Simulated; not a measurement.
## AlRu (Pm-3m): free strain along [100] against strain, fitted and tested on a withheld row

System: AlRu (Pm-3m), 1 Al and 1 Ru in the cell. From the study “AlRu (Pm-3m) under uniaxial strain along [001]”.

Method: DFT PBEsol, scalar-relativistic, plane waves, PAW; PAW set soft_1. Settings shared by all rows: cutoff 420 eV. The runs are without spin polarisation, although the cell has an odd electron count. The PAW files were made for PBE; the program adapts parts of them to the functional of the run, but their partial waves stay those of PBE, an approximation that was not tested in this session. Only the zone centre was solved, so an instability at another wavevector cannot show here.

Stress is positive in compression; energies are extrapolated to zero smearing, and E0 is that at rest; the edges not held and the atoms are relaxed in each cell; all runs use 16×16×16 k points and Methfessel-Paxton smearing of 0.2 eV.

The table, with one value held back:

```
strain (%)  free strain along [100] (%)
        -4                        1.354
        -3                        1.006
        -2                        0.663
        -1                        0.328
         0                        0.000
         1                       -0.318
         2                       -0.631
         3                       -0.938
         4                            ?
```

What free strain along [100] should the row at strain = 4 % hold? Fit a suitable law to the other rows.

**Law.** A free edge answers a strain in proportion at first, so a cubic holds the ratio and its change. In symbols, y = c0 + c1 x + c2 x² + c3 x³, both in %, with free strain along [100] in %.

**Fit.** Least squares on 8 rows gives c0 = 0.0011861, c1 = -0.32357, c2 = 0.0036126 and c3 = -2.0202e-5.

| strain (%) | computed | fit | computed − fit |
| --- | --- | --- | --- |
| -4 | 1.354 | 1.3546 | -0.0006 |
| -3 | 1.006 | 1.0050 | 0.0010 |
| -2 | 0.663 | 0.6629 | 0.0001 |
| -1 | 0.328 | 0.3284 | -0.0004 |
| 0 | 0.000 | 0.0012 | -0.0012 |
| 1 | -0.318 | -0.3188 | 0.0008 |
| 2 | -0.631 | -0.6317 | 0.0007 |
| 3 | -0.938 | -0.9376 | -0.0004 |

At zero strain the ratio is −c1 = 0.324, the Poisson ratio for this pair of directions.

**Prediction.** At strain = 4 % the law predicts -1.2366 %. The computed value is -1.239 %, 0.0024 below the prediction (0.2 % of it). The row lies beyond the fitted rows, so this is an extrapolation. The miss is 3.3 times the rms residual of the fit, 0.0007.

Measured cost of this study's runs, whether or not they are used above (PBEsol, AlRu, 2 atoms, cutoff 420 eV), all on 4 threads of Intel Xeon Platinum 8488C (Sapphire Rapids), shared host:

| run | k-mesh | runs | wall time |
| --- | --- | --- | --- |
| cell relaxation | 14×14×14 | 1 | 2.4 s |
| cell relaxation | 16×16×16 | 9 | 2.8 to 6.6 s each |
| DFPT phonons | 16×16×16 | 9 | 7.7 to 20 s each |

[Logs are printed without paths, hosts, clocks, repeated set-up lines and the standing remarks that a program may print on its own settings, such as how far it seeks lower states.]

[Hosts, paths, dates, database ids (printed as entryN), source tags and the programs' standing remarks are cut or masked in the printed files.]
